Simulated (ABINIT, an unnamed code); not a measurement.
# How the form of the self-energy moves the gap of Sr2GaSbO6 (Fm-3m), part 2 of 2

Wanted: the gap of Sr2GaSbO6 (Fm-3m) under several approximations.

ABINIT 10.8.3; LDA and many-body steps on it, plane waves. Known limits of the many-body steps: not at the basis limit; no spin-orbit coupling; coarse k mesh.

So far. Step 5 (G0W0, Engel-Farid plasmon pole): Against G0W0 in ABINIT (2×2×2 mesh, 134 bands, screening to 114.3 eV, Godby-Needs plasmon pole), the gap moves by −0.092 eV. Step 6 (G0W0, Hybertsen-Louie plasmon pole): Against G0W0 in ABINIT (2×2×2 mesh, 134 bands, screening to 114.3 eV, Godby-Needs plasmon pole), the gap moves by +0.046 eV.

### 7. One-shot Hartree-Fock

This step: one-shot Hartree-Fock on LDA, plane waves, norm-conserving pseudopotentials.

Input file run.abi:

```
acell 3*1.0 Angstrom
rprim 
  -0.000000000000 3.988719000000 3.988719000000
  3.988719000000 0.000000000000 3.988719000000
  3.988719000000 3.988719000000 0.000000000000
ntypat 4
znucl 38 31 51 8
natom 10
typat 1 1 2 3 4 4 4 4 4 4
xred 
  0.250000000000 0.250000000000 0.250000000000
  0.750000000000 0.750000000000 0.750000000000
  0.000000000000 0.000000000000 0.000000000000
  0.500000000000 0.500000000000 0.500000000000
  0.749888000000 0.250112000000 0.749888000000
  0.250112000000 0.250112000000 0.749888000000
  0.749888000000 0.749888000000 0.250112000000
  0.749888000000 0.250112000000 0.250112000000
  0.250112000000 0.749888000000 0.250112000000
  0.250112000000 0.749888000000 0.749888000000
pp_dirpath "pseudos"
pseudos "Sr.upf, Ga.upf, Sb.upf, O.upf"
ecut 45
ngkpt 2 2 2
nshiftk 1
shiftk 0 0 0
kptopt 1
chksymbreak 0
istwfk *1
occopt 1
irdwfk 1
optdriver 4
nband 54
gwcalctyp 5
ecutsigx 45
symsigma 1
nkptgw 1
kptgw 
  0.0000000000 0.0000000000 0.0000000000
bdgw 
  48 53
ixc_sigma 40
fftgw 31
indata_prefix "in"
outdata_prefix "out"
tmpdata_prefix "tmp"
```

Started as:

```bash
$ OMP_NUM_THREADS=1 mpirun -n 4 abinit run.abi > log
```

Numbers of over 12 decimals in the logs are rounded to 6 here.

The log of the run:

```text
.Version 10.8.3 of ABINIT. v10.8.2 released Aug 2026.

 Symmetries : space group Fm -3 m (#225); Bravais cF (face-center cubic)
[... echo of the input left out ...]
== DATASET  1 ==================================================================
-   mpi_nproc: 4, omp_nthreads: 1 (-1 if OMP is not activated)

--- !DatasetInfo
iteration_state: {dtset: 1, }
dimensions: {natom: 10, nkpt: 3, mband: 54, nsppol: 1, nspinor: 1, nspden: 1, mpw: 12390, }
cutoff_energies: {ecut:  45.0, pawecutdg:  -1.0, }
[...]
51   7.020 -17.718 -12.803   0.000   1.000   0.000 -12.803   4.915  11.935
       52  11.720 -10.800  -5.228   0.000   1.000   0.000  -5.228   5.571  17.292
       53  11.720 -10.800  -5.228   0.000   1.000   0.000  -5.228   5.571  17.292

== END DATASET(S) ==============================================================
================================================================================

 -outvars: echo values of variables after computation  --------
           etotal      0.0000000000E+00
            nband          54
             nkpt           3
          spgroup         225
 [... the other variables as echoed above ...]

 Calculation completed.
```

Hardware: 4 MPI ranks of Arm Neoverse N1, shared host.

Numbers from this step:

```yaml
quasiparticle_gap_on_the_points_computed: 10.68 eV
starting_gap_on_the_mesh: 0.5595 eV
k_of_the_valence_top: 0, 0, 0
k_of_the_conduction_bottom: 0, 0, 0
least_direct_quasiparticle_gap_on_the_computed_points: 10.68 eV
```

Against G0W0 in ABINIT (2×2×2 mesh, 134 bands, screening to 114.3 eV, Godby-Needs plasmon pole), the gap moves by +8.254 eV.

### 8. Screening, 2×2×2 mesh, 134 bands, screening to 114.3 eV

This step: RPA screening on LDA, plane waves, norm-conserving pseudopotentials.

Edit run.abi of step 7 so:

```diff
@@ -31,14 +31,14 @@
 irdwfk 1
-optdriver 4
-nband 54
-gwcalctyp 5
-ecutsigx 45
-symsigma 1
-nkptgw 1
-kptgw 
-  0.0000000000 0.0000000000 0.0000000000
-bdgw 
-  48 53
-ixc_sigma 40
-fftgw 31
+optdriver 3
+nband 134
+ecuteps 4.2
+inclvkb 2
+awtr 1
+symchi 1
+gwcalctyp 2
+nfreqre 16
+freqremax 40 eV
+nfreqim 8
+spmeth 1
+nomegasf 120
 indata_prefix "in"
```

The log of the run:

```text
.Version 10.8.3 of ABINIT. v10.8.2 released Aug 2026.

 Symmetries : space group Fm -3 m (#225); Bravais cF (face-center cubic)
[... echo of the input left out ...]
== DATASET  1 ==================================================================
-   mpi_nproc: 4, omp_nthreads: 1 (-1 if OMP is not activated)

--- !DatasetInfo
iteration_state: {dtset: 1, }
dimensions: {natom: 10, nkpt: 3, mband: 134, nsppol: 1, nspinor: 1, nspden: 1, mpw: 12390, }
cutoff_energies: {ecut:  45.0, pawecutdg:  -1.0, }
electrons: {nelect:   1.00000000E+02, charge:   0.00000000E+00, occopt:   1.00000000E+00, tsmear:   1.00000000E-02, }

 SCREENING: Calculation of the susceptibility and dielectric matrices

 Based on a program developped by R.W. Godby, V. Olevano, G. Onida, and L. Reining.
 Incorporated in ABINIT by V. Olevano, G.-M. Rignanese, and M. Torrent.
.Using double precision arithmetic ; gwpc =  8

[... cell and pseudopotentials left out ...]
--------------------------------------------------------------------------------

 ==== K-mesh for the wavefunctions ====
 Number of points in the irreducible wedge :     3
[... list of points left out ...]
 Together with 48 symmetry operations and time-reversal symmetry
 yields     8 points in the full Brillouin Zone.

 ==== Q-mesh for the screening function ====
 Number of points in the irreducible wedge :     3
[... list of points left out ...]
 Together with 48 symmetry operations and time-reversal symmetry
 yields     8 points in the full Brillouin Zone.

 setmesh: FFT mesh size selected  =    45x   45x   45
          total number of points  =        91125

 vcoul_init : cutoff-mode = AUXILIARY_FUNCTION
 q-points for optical limit:   1
     1)      0.000010    0.000020    0.000030

- screening: taking advantage of time-reversal symmetry
- Maximum band index for partially occupied states nbvw = 50
- Remaining bands to be divided among processors   nbcw = 84
- Number of bands treated by each node ~21

 Number of electrons calculated from density =  100.0000; Expected =  100.0000
 average of density, n =  0.116754
 r_s =    1.2692
 omega_plasma =   32.9604 [eV]

 calculating chi0 at frequencies [eV] :
  1    0.000000E+00    0.000000E+00
  2    2.666667E+00    0.000000E+00
  3    5.333333E+00    0.000000E+00
[...]
23    0.000000E+00    8.394434E+01
 24    0.000000E+00    1.181945E+02

--------------------------------------------------------------------------------
  q-point number  1        q = ( 0.000000, 0.000000, 0.000000) [r.l.u.]
--------------------------------------------------------------------------------
[... chi0 elements left out ...]
  [... further frequencies ...]

 No. of calculated frequencies >  15, stop printing
 For q-point:  0.000010 0.000020 0.000030
  dielectric constant =   9.3428
  dielectric constant without local fields =  10.1297

  Average fulfillment of the sum rule on Im[epsilon] for q-point    1 :     35.66  [%]
[... wings left out ...]
  q-point number  2        q = ( 0.500000, 0.000000, 0.000000) [r.l.u.]
--------------------------------------------------------------------------------
[... chi0 elements left out ...]
  [... further frequencies ...]

 No. of calculated frequencies >  15, stop printing
  Average fulfillment of the sum rule on Im[epsilon] for q-point    2 :     41.29  [%]

 [... 1 further q-points ...]
```

This step gave:

```yaml
eps_infinity_with_local_fields_on_this_mesh_along_the_program_s_q_direction: 9.343
the_same_without_local_fields: 10.13
plasma_frequency: 32.96 eV
plane_waves_in_the_screening_matrix: 339
```

### 9. G0W0, contour deformation

This step: G0W0 on LDA, plane waves, norm-conserving pseudopotentials.

Edit run.abi of step 8 so:

```diff
@@ -31,14 +31,14 @@
 irdwfk 1
-optdriver 3
+optdriver 4
 nband 134
+gwcalctyp 2
+ecutsigx 45
+symsigma 1
+nkptgw 1
+kptgw 
+  0.0000000000 0.0000000000 0.0000000000
+bdgw 
+  48 53
 ecuteps 4.2
-inclvkb 2
-awtr 1
-symchi 1
-gwcalctyp 2
-nfreqre 16
-freqremax 40 eV
-nfreqim 8
-spmeth 1
-nomegasf 120
+irdscr 1
 indata_prefix "in"
```

The log of the run:

```text
.Version 10.8.3 of ABINIT. v10.8.2 released Aug 2026.

 Symmetries : space group Fm -3 m (#225); Bravais cF (face-center cubic)
[... echo of the input left out ...]
== DATASET  1 ==================================================================
-   mpi_nproc: 4, omp_nthreads: 1 (-1 if OMP is not activated)

--- !DatasetInfo
iteration_state: {dtset: 1, }
dimensions: {natom: 10, nkpt: 3, mband: 134, nsppol: 1, nspinor: 1, nspden: 1, mpw: 12390, }
cutoff_energies: {ecut:  45.0, pawecutdg:  -1.0, }
[...]
49   6.461 -19.941 -25.149   5.326   0.755  -0.325 -19.852   0.089   6.550
[...]
53  11.720 -10.800  -5.228  -3.559   0.837  -0.194  -9.115   1.685  13.405
       53   0.000   0.000   0.000  -0.072   0.000   0.000  -0.061  -0.061  -0.061

== END DATASET(S) ==============================================================
================================================================================

 -outvars: echo values of variables after computation  --------
           etotal      0.0000000000E+00
            nband         134
             nkpt           3
          spgroup         225
 [... the other variables as echoed above ...]

 Calculation completed.
```

Numbers from this step:

| Property | Result |
| --- | --- |
| G0W0 gap on the points computed | 2.354 eV |
| starting gap on the mesh | 0.5595 eV |
| k of the valence top | 0, 0, 0 |
| k of the conduction bottom | 0, 0, 0 |
| least direct G0W0 gap on the computed points | 2.354 eV |

Against G0W0 in ABINIT (2×2×2 mesh, 134 bands, screening to 114.3 eV, Godby-Needs plasmon pole), the gap moves by −0.074 eV.

### 10. Side by side

```csv
run,mesh,bands,screening cutoff (eV),DFT gap (eV),gap on the mesh (eV),direct (eV),ε∞ used
"G0W0, Godby-Needs plasmon pole",2×2×2,134,114.3,0.559,2.428,2.428,9.40
"G0W0, Engel-Farid plasmon pole",2×2×2,134,114.3,0.559,2.336,2.336,9.40
"G0W0, Hybertsen-Louie plasmon pole",2×2×2,134,114.3,0.559,2.474,2.474,9.40
one-shot Hartree-Fock,2×2×2,-,-,0.559,10.682,10.682,-
"G0W0, contour deformation",2×2×2,134,114.3,0.559,2.354,2.354,9.34
```

### 11. Results

| Item | Value |
| --- | --- |
| G0W0, Godby-Needs plasmon pole | 2.428 eV |
| G0W0, Engel-Farid plasmon pole | 2.336 eV |
| G0W0, Hybertsen-Louie plasmon pole | 2.474 eV |
| one-shot Hartree-Fock | 10.682 eV |
| G0W0, contour deformation | 2.354 eV |
| known limits | not at the basis limit; no spin-orbit coupling; coarse k mesh |

In words: G0W0, Engel-Farid plasmon pole: −0.092 eV against G0W0, Godby-Needs plasmon pole. G0W0, Hybertsen-Louie plasmon pole: +0.046 eV against G0W0, Godby-Needs plasmon pole. One-shot Hartree-Fock: +8.254 eV against G0W0, Godby-Needs plasmon pole. G0W0, contour deformation: −0.074 eV against G0W0, Godby-Needs plasmon pole. Bare exchange alone opens the gap to 10.68 eV; against G0W0, correlation takes back 8.25 eV. Bands and cutoff are finite, so the gap is not at the basis limit. The miss can reach some tenths of an eV and take either sign; the mesh is an error of its own. In the G0W0 runs levels were corrected at 1 k point alone, so a gap called «on the mesh» is the least over those, and an edge elsewhere would be missed. The 2×2×2 mesh is coarse for this cell, which bears on the long-range parts of exchange and screening. The many-body steps are scalar-relativistic: spin-orbit coupling is not in them.

[Paths, hosts, dates, memory and timing lines, banners, echoed tables and standing remarks are left out of the program output.]

[Logs are printed without paths, hosts, clocks, repeated set-up lines and the standing remarks that a program may print on its own settings, such as how far it seeks lower states.]

[Runs of the session that timed out or met a known fault of the program may be left out.]

[Hosts, paths, dates, database ids (printed as entryN), source tags and the programs' standing remarks are cut or masked in the printed files.]

[G0W0 gaps are taken among the corrected bands and points alone; a level outside them can change the order at an edge.]

[Where the unnamed code stands beside ABINIT at settings called matched, ABINIT's density can come from a denser mesh and the files from another edition; pairs whose starting gaps differed by over 0.03 eV were left out, so agreement reads better than it is.]
